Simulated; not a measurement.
Related calculations, starting from CaHBr (layers cut from the bulk crystal).

The cell holds 6 atoms: 2 Br, 2 Ca and 2 H. Its edges and angles: a = 3.730 Å, b = 3.730 Å, c = 33.700 Å, α = 90.0°, β = 90.0°, γ = 90.0°. It derives from CaHBr. Vacuum lies along c.

```xyz
6
Lattice="3.7302 0.0000 0.0000 0.0000 3.7302 0.0000 0.0000 0.0000 33.7000" Properties=species:S:1:pos:R:3
Br    0.0000    1.8651   14.2278
Ca    1.8651    0.0000   15.5728
H     1.8651    1.8651   16.8500
H     0.0000    0.0000   16.8500
Ca    0.0000    1.8651   18.1272
Br    1.8651    0.0000   19.4722
```

The structure was relaxed with PBEsol-D3(BJ). The runs that relaxed it are not among those shown. PAW set soft_2, made with PBE.

G0W0 on PBEsol, 4×4×1 mesh, default PAW files, bands and screening cutoff raised together. Program: an electronic-structure code.

```
                run  1000 / bands  G0W0 gap (eV)
1043 bands, 97.5 eV        0.9588          7.057
   575 bands, 65 eV         1.739          6.991
 109 bands, 19.5 eV         9.174          7.056
```

Question: Fit the values against 1000 / bands by a straight line and predict the withheld run, 277 bands, 39 eV (1000 / bands = 3.61). How good is the prediction?

Least squares: the means are x = 3.957 and y = 7.035 eV; Σ(x − x̄)(y − ȳ) = 0.1403 and Σ(x − x̄)² = 41.13, so the slope is 0.003412.

G0W0: 7.021 +0.00341 x eV, with an r.m.s. residual of 0.028 eV. It predicts 7.034 eV; the run gave 6.931 eV, a miss of −0.103 eV, 82 % of the range of the series. The form is too simple for this series.

With all rows in place the slope between neighbours lies between -0.08486 and +0.02244, so the series is no line and its intercept is not to be trusted.

Limits: not at the basis limit; coarse mesh for a sheet; no spin-orbit coupling.

[Paths, hosts, dates, memory and timing lines, banners, echoed tables and standing remarks are left out of the program output.]

Measured cost of this study's runs, whether or not they are used above (G0W0, PBEsol, CaHBr, 6 atoms, k-mesh 4×4×1, cutoff 420 eV, contour deformation), all on 8 threads of Arm Neoverse V2, shared host:

| empty bands | screening cutoff | wall time |
| --- | --- | --- |
| 557 | 65 eV | 70 s |
| 259 | 39 eV | 18 s |
| 91 | 19.5 eV | 6.4 s |
| 1025 | 97.5 eV | 4 min |

[Logs are printed without paths, hosts, clocks, repeated set-up lines and the standing remarks that a program may print on its own settings, such as how far it seeks lower states.]

[Runs of the session that timed out or met a known fault of the program may be left out.]

[Cells called generated may have been cut or substituted from an entry of the Crystallography Open Database or the Materials Project.]

[Hosts, paths, dates, database ids (printed as entryN), source tags and the programs' standing remarks are cut or masked in the printed files.]
